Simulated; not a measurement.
# V_C in SiC (F-43m): charge-transition levels and formation energies

Aim: at which Fermi levels does V_C in SiC (F-43m) change its charge? The model is a cell of 54 host atoms with 1 C taken out.

Program: an electronic-structure code. Level of theory: place-levels on r2SCAN runs: charge-transition levels and formation energies with image-charge correction and potential alignment at the atomic sites; PAW set soft_1. Results are calculated unless marked as measured.

Experimental background.

“Insight into the structural, elastic and electronic properties of a new orthorhombic 6O-SiC polytype” (2020, pmc:7200658) quotes from earlier work for SiC, cubic 3C zincblende (literature value): band gap (indirect gap) 2.4 eV [literature value; measurement temperature and method not stated].

**1. Set-up**

The cell holds 53 atoms: 27 Si and 26 C. Its edges and angles: a = 9.242 Å, b = 9.242 Å, c = 9.242 Å, α = 60.0°, β = 60.0°, γ = 60.0°. It derives from SiC (space group F-43m). Nearest the centre at fractional (0.417, 0.417, 0.417): Si28 at 1.89 Å, Si32 at 1.89 Å, Si44 at 1.89 Å, Si27 at 1.89 Å, C45 at 3.08 Å, C33 at 3.08 Å, C43 at 3.08 Å, C16 at 3.08 Å.

Screening for the image-charge correction: ε∞ = 7.06, ε0 = 10.43, computed on the host (DFPT, PBEsol, on the r2SCAN cell), and a cell off the functional's own equilibrium shifts the ionic part.

The cell's shortest repeat is 9.2 Å.

**2. The runs of each charge state**

Levels follow from differences of total energies between charge states, each relaxed by itself.

Random displacements of about 0.05 Å break the site symmetry at the start, so that the relaxation can reach a distorted minimum if there is one. Forces are taken on a 2×2×2 shifted mesh. The cell holds 2 electrons more than the neutral one, with a uniform background that keeps it neutral on the whole.

The sampling was tested on the host first: at the k-points planned (1x1x1 shifted 0.25 0.25 0.25) its energy lies 0.119 eV an atom from the dense-mesh value, so the final energies take a denser sampling.

One state's input; the others differ in charge, spin, start and seed, and in occupations where the table says so.

Input file qm2.relax/input.yaml:

```yaml
crystal:
  lattice:
    - [0.0, 6.53488873, 6.53488873]
    - [6.53488873, 0.0, 6.53488873]
    - [6.53488873, 6.53488873, 0.0]
  atoms:
    - { symbol: Si, position: [0.0, 0.0, 0.0] }
    - { symbol: C, position: [0.08333333, 0.08333333, 0.08333333] }
[... 7 atom lines left out ...]
    - { symbol: C, position: [0.08333333, 0.41666667, 0.41666667] }
[... 1 atom line left out ...]
    - { symbol: C, position: [0.08333333, 0.41666667, 0.75] }
[... 3 atom lines left out ...]
    - { symbol: C, position: [0.08333333, 0.75, 0.41666667] }
[... 5 atom lines left out ...]
    - { symbol: C, position: [0.41666667, 0.08333333, 0.41666667] }
[... 1 atom line left out ...]
    - { symbol: C, position: [0.41666667, 0.08333333, 0.75] }
[... 1 atom line left out ...]
    - { symbol: C, position: [0.41666667, 0.41666667, 0.08333333] }
    - { symbol: Si, position: [0.33333333, 0.33333333, 0.33333333] }
    - { symbol: Si, position: [0.33333333, 0.33333333, 0.66666667] }
    - { symbol: C, position: [0.41666667, 0.41666667, 0.75] }
[... 1 atom line left out ...]
    - { symbol: C, position: [0.41666667, 0.75, 0.08333333] }
    - { symbol: Si, position: [0.33333333, 0.66666667, 0.33333333] }
    - { symbol: C, position: [0.41666667, 0.75, 0.41666667] }
    - { symbol: Si, position: [0.33333333, 0.66666667, 0.66666667] }
[... 4 atom lines left out ...]
    - { symbol: C, position: [0.75, 0.08333333, 0.41666667] }
[... 3 atom lines left out ...]
    - { symbol: C, position: [0.75, 0.41666667, 0.08333333] }
    - { symbol: Si, position: [0.66666667, 0.33333333, 0.33333333] }
    - { symbol: C, position: [0.75, 0.41666667, 0.41666667] }
    - { symbol: Si, position: [0.66666667, 0.33333333, 0.66666667] }
[... 1 atom line left out ...]
    - { symbol: Si, position: [0.66666667, 0.66666667, 0.0] }
[... 1 atom line left out ...]
    - { symbol: Si, position: [0.66666667, 0.66666667, 0.33333333] }
[... 2 atom lines left out ...]
    - { symbol: C, position: [0.75, 0.75, 0.75] }
  host:
    repeats: [3, 3, 3]
    atoms:
      - { symbol: Si, position: [0.0, 0.0, 0.0] }
      - { symbol: C, position: [0.25, 0.25, 0.25] }
total_charge: -2
basis:
  ecutwfc: 500
  xc_grid: 2
hamiltonian:
  xc: r2scan
  pseudopotentials: { kind: paw, paw: { folder: soft_1 } }
kpoints:
  mp_grid: { grid: [2, 2, 2], shift: [0.5, 0.5, 0.5] }
scf:
  occupations: { method: fixed }
  max_iter: 100
output:
  forces: true
  charged_corrections:
    epsilon: 7.06
    static_epsilon: 10.43
    defect_position: [0.416667, 0.416667, 0.416667]
relax:
  f_tol: 0.02
  max_steps: 80
  random_displacement: { amplitude: 0.05, seed: 210 }
checkpoint:
  write: "../qm2.relax.run"
  compress: false
  write_wavefunctions: true
  write_every: 100000
```

Command:

```
$ dft run input.yaml --threads 4 --pin off --max-ram 7536MiB --backend cpu --events-out ev --progress --plain --runs-dir out
```

The run of this state that the levels use, under r2SCAN:

Input file qm2.point/input.yaml:

```yaml
crystal:
  checkpoint: "../qm2.relax.run"
  host: checkpoint
total_charge: -2
basis:
  ecutwfc: 500
  xc_grid: 2
hamiltonian:
  xc: r2scan
  pseudopotentials: { kind: paw, paw: { folder: soft_1 } }
kpoints:
  mp_grid: { grid: [2, 2, 2], shift: [0.5, 0.5, 0.5] }
scf:
  occupations: { method: fixed }
  max_iter: 100
output:
  forces: true
  eigenvalues: true
  charged_corrections:
    epsilon: 7.06
    static_epsilon: 10.43
    defect_position: [0.416667, 0.416667, 0.416667]
  eigenstates: { localisation: true }
  populations: true
  band_densities: [{ bands: [v1, v1] }, { bands: [c1, c1] }]
  write_density: true
  write_potential: true
  volumetric_format: npy
checkpoint:
  read: "../qm2.relax.run"
  write: "../qm2.point.run"
  compress: false
  write_wavefunctions: false
  write_every: 100000
```

Relaxations under r2SCAN at a 2×2×2 shifted mesh; times on 4 threads of Intel Xeon Platinum 8175M at 2.50GHz (Skylake/Cascade Lake), shared host:

```csv
charge,moment (μB),occupations,outcome,steps,largest displacement against the far atoms (Å),time
−2,0,fixed,converged,13,0.63,6 min
−2,2,fixed,converged,13,0.23,15 min
−1,1,fixed,timeout,12,-,16 min
0,0,fixed,converged,14,0.19,6 min
0,2,fixed,converged,7,0.07,9 min
+1,1,fixed,converged,7,0.08,8 min
+2,0,fixed,converged,5,0.13,2.6 min
+2,2,fixed,converged,7,0.07,9.2 min
```

Single points under r2SCAN at a 2×2×2 shifted mesh; times on 4 threads of Intel Xeon Platinum 8175M at 2.50GHz (Skylake/Cascade Lake), shared host:

```csv
charge,moment (μB),occupations,outcome,time
−2,0,fixed,converged,30 s
−2,2,fixed,converged,60 s
0,0,fixed,converged,31 s
0,2,fixed,converged,74 s
+1,1,fixed,converged,66 s
+2,0,fixed,converged,28 s
+2,2,fixed,converged,71 s
```

Distances (Å) from the ideal centre to the nearest atoms after relaxation with r2SCAN:

```csv
charge,moment (μB),1.,2.,3.,4.,5.,6.
−2,0,Si 1.25,Si 1.84,Si 1.84,Si 1.84,C 3.02,C 3.02
−2,2,Si 1.68,Si 1.73,Si 1.75,Si 1.75,C 3.04,C 3.04
0,0,Si 1.85,Si 1.85,Si 1.85,Si 1.86,C 2.99,C 2.99
0,2,Si 1.85,Si 1.85,Si 1.90,Si 1.90,C 3.04,C 3.04
+1,1,Si 1.95,Si 1.95,Si 1.95,Si 1.96,C 3.07,C 3.07
+2,0,Si 2.01,Si 2.02,Si 2.02,Si 2.02,C 3.07,C 3.07
+2,2,Si 1.93,Si 1.94,Si 1.94,Si 1.96,C 3.07,C 3.07
```

**3. Levels against the band edges, r2SCAN**

A charged cell interacts with its images and the background, and its potential has another zero than the host's. place-levels removes the first by a point-charge model, screened by the static dielectric constant since the ions have relaxed around the charge, and the second by comparing potentials at atoms far from the defect.

The host is a run of the defect-free crystal in the same cutoffs, grids and k-points, so that basis and sampling errors cancel in part in the differences. The host is run in a cell of 2 atoms on a matching mesh. Its band edges are searched through the zone by a band path, so the gap is smaller than, or equal to, that on the mesh. Chemical potentials are energies per atom of C (diamond), run with the same functional and cutoff. Carbon is taken as diamond, which semilocal functionals can put about 0.1 eV an atom over graphite.

Input file levels.point.yaml:

```yaml
host:
  run: host.point.run
states: [qm2.point.run, qm2_M2.point.run, q0.point.run, q0_M2.point.run, qp1_M1.point.run, qp2.point.run, qp2_M2.point.run]
geometry_from:
  qm2.point.run: qm2.relax.run
  qm2_M2.point.run: qm2_M2.relax.run
  q0.point.run: q0.relax.run
  q0_M2.point.run: q0_M2.relax.run
  qp1_M1.point.run: qp1_M1.relax.run
  qp2.point.run: qp2.relax.run
  qp2_M2.point.run: qp2_M2.relax.run
  host.point.run: host.relax.run
chemical_potentials:
  C:
    energy: -251.553391
    dataset: "<sha256 of the dataset>"
epsilon: 7.06
static_epsilon: 10.43
vertical:
  - { from: qm2.point.run, to: qm2.point_neutral.run }
  - { from: qm2_M2.point.run, to: qm2_M2.point_neutral.run }
  - { from: qp1_M1.point.run, to: qp1_M1.point_neutral.run }
  - { from: qp2.point.run, to: qp2.point_neutral.run }
  - { from: qp2_M2.point.run, to: qp2_M2.point_neutral.run }
```

Command:

```
$ dft place-levels levels.point.yaml -- --threads 4 --pin off --max-ram 7536MiB
```

Numbers of over 12 decimals in the logs are rounded to 6 here.

What it wrote:

```text
[... repeated set-up lines and file paths are left out, and long positions are rounded to six places ...]
(+2/+1) 1.172 eV above the valence edge, 0.538 eV under the conduction edge
(+1/0) 1.688 eV above the valence edge, 0.023 eV under the conduction edge
(0/-2) 2.158 eV above the valence edge (+2.480 eV without the band-filling correction), in the conduction band
formation energy of charge +2: +2.264 eV with the Fermi level at the valence edge
formation energy of charge +1: +3.436 eV with the Fermi level at the valence edge
formation energy of charge 0: +5.123 eV with the Fermi level at the valence edge
formation energy of charge -2: +9.439 eV with the Fermi level at the valence edge
vertical -2 to 0: no energy, since no alignment is typed
  the change from vertical[0].from (qm2.point.run) to vertical[0].to (qm2.point_neutral.run): by its potential at epsilon 7.06 it stands at 0.469 0.395 0.396, with an rms radius of about 2.1 Å (1.1 1.3 1.3 Å across the planes of the cell's vectors); [...]
vertical -2 to 0: no energy, since no alignment is typed
  the change from vertical[1].from (qm2_M2.point.run) to vertical[1].to (qm2_M2.point_neutral.run): by its potential at epsilon 7.06 it stands at 0.409 0.407 0.407, with an rms radius of about 2.1 Å (1.3 1.2 1.2 Å across the planes of the cell's vectors); [...]
vertical +1 to 0: no energy, since no alignment is typed
  the change from vertical[2].from (qp1_M1.point.run) to vertical[2].to (qp1_M1.point_neutral.run): by its potential at epsilon 7.06 it stands at 0.400 0.400 0.400, with an rms radius of about 2.3 Å (1.3 1.3 1.3 Å across the planes of the cell's vectors); [...]
vertical +2 to 0: no energy, since no alignment is typed
  the change from vertical[3].from (qp2.point.run) to vertical[3].to (qp2.point_neutral.run): by its potential at epsilon 7.06 it stands at 0.394 0.393 0.393, with an rms radius of about 2.5 Å (1.4 1.4 1.4 Å across the planes of the cell's vectors); [...]
vertical +2 to 0: no energy, since no alignment is typed
  the change from vertical[4].from (qp2_M2.point.run) to vertical[4].to (qp2_M2.point_neutral.run): by its potential at epsilon 7.06 it stands at 0.403 0.403 0.404, with an rms radius of about 3.6 Å (2.0 2.1 2.1 Å across the planes of the cell's vectors); [...]
  edges by r2scan, gap 1.710 eV; the host is sampled to repeats of 18.48 Å
  the defect's cells are sampled to repeats of 18.48 Å, like sampling
  charge +2: -23830.8552 eV with its correction of +0.426 eV, at epsilon 10.43, aligned at sites: -0.2714 eV, mean over 19 atomic sites at or beyond 4.62 Å from the defect at [0.4167, 0.4167, 0.4167], with +0.000000 for the charge's moments and without [...]
  charge +1: -23820.3058 eV with its correction of +0.019 eV, at epsilon 10.43, aligned at sites: -0.2232 eV, mean over 19 atomic sites at or beyond 4.62 Å from the defect at [0.4167, 0.4167, 0.4167], with +0.000000 for the charge's moments and without [...]
  charge 0: +0.000 eV for its dipole among its images, +0.000 omitted
  charge -2: -23785.5258 eV with its correction of +1.184 eV, at epsilon 10.43, aligned at sites: -0.1075 eV, mean over 19 atomic sites at or beyond 4.62 Å from the defect at [0.4167, 0.4167, 0.4167], with +0.000000 for the charge's moments and without [...]
  charge +2: states[6] (qp2_M2.point.run) stands 1.906 eV higher, with a moment of 2.00 μB against 0.00
  charge 0: states[3] (q0_M2.point.run) stands 0.128 eV higher, with a moment of 2.00 μB against 0.00
  charge -2: states[1] (qm2_M2.point.run) stands 0.181 eV higher, with a moment of 2.00 μB against 0.00
  of states[5] (qp2.point.run): it parts from the run at its places by a charge that spreads by about 1.4 Å along one vector (1.3 Å or more is wide), by its potential at epsilon 7.06, taken for that of held ions (one typed too small widens it), where the cell [...]
  of states[4] (qp1_M1.point.run): it parts from the run at its places by a charge that spreads by about 1.3 Å along one vector (1.3 Å or more is wide), by its potential at epsilon 7.06, taken for that of held ions (one typed too small widens it), where the [...]
  of states[0] (qm2.point.run): it parts from the run that its charge is read beside by 2 carriers, of which the mean alone is read, by its potential at epsilon 7.06, taken for that of held ions (one typed too small widens it): that is narrow, but one of them [...]
  of states[6] (qp2_M2.point.run): it parts from the run at its places by a charge that spreads by about 2.1 Å along one vector (1.3 Å or more is wide), by its potential at epsilon 7.06, taken for that of held ions (one typed too small widens it), where the [...]
  of states[3] (q0_M2.point.run): band_overlap_at_count; stability_check_not_made; of the run under geometry_from: band_overlap_at_count
  of states[1] (qm2_M2.point.run): it parts from the run that its charge is read beside by 2 carriers, of which the mean alone is read, by its potential at epsilon 7.06, taken for that of held ions (one typed too small widens it): that is narrow, but one of [...]
  of vertical[0].from (qm2.point.run): it parts from the run that its charge is read beside by 2 carriers, of which the mean alone is read, by its potential at epsilon 7.06, taken for that of held ions (one typed too small widens it): that is narrow, but one [...]
  of vertical[1].from (qm2_M2.point.run): stability_check_not_made; [...]
  of vertical[2].from (qp1_M1.point.run): band_overlap_at_count; stability_check_not_made; of the run under geometry_from: band_overlap_at_count; [...]
  of vertical[2].to (qp1_M1.point_neutral.run): band_overlap_at_count
  of vertical[3].from (qp2.point.run): it parts from the run at its places by a charge that spreads by about 1.4 Å along one vector (1.3 Å or more is wide), by its potential at epsilon 7.06, taken for that of held ions (one typed too small widens it), where [...]
  of vertical[3].to (qp2.point_neutral.run): band_overlap_at_count
  of vertical[4].from (qp2_M2.point.run): its moments are held at its close (magnetization.spin_locking), by a field of 1.091 eV a Bohr magneton, and its energy and levels are of the state that this holds: a run that lets them go can end lower; [...]
  of vertical[4].to (qp2_M2.point_neutral.run): band_overlap_at_count
```

Elapsed: 1.2 s, on 4 threads of Intel Xeon Platinum 8175M at 2.50GHz (Skylake/Cascade Lake), shared host.

Under r2SCAN the gap is 1.71 eV, (+2/+1) 1.17, (+1/0) 1.69, (0/−2) 2.16 (outside the gap) (with band filling) eV.

[end of part 1 of 2]

[Logs are printed without paths, hosts, clocks, repeated set-up lines and the standing remarks that a program may print on its own settings, such as how far it seeks lower states.]

[Hosts, paths, dates, database ids (printed as entryN), source tags and the programs' standing remarks are cut or masked in the printed files.]

[Where a table of states has a column of steps, it counts the stored structures, which are thinned; the runs took as many ionic steps or more.]

[A defect's name tells the site on which it was built; relaxed atoms can leave that site.]

[For some hosts the program warned that the k-mesh of the response run may be too coarse for force constants and the static dielectric constant; such warnings are not shown here.]
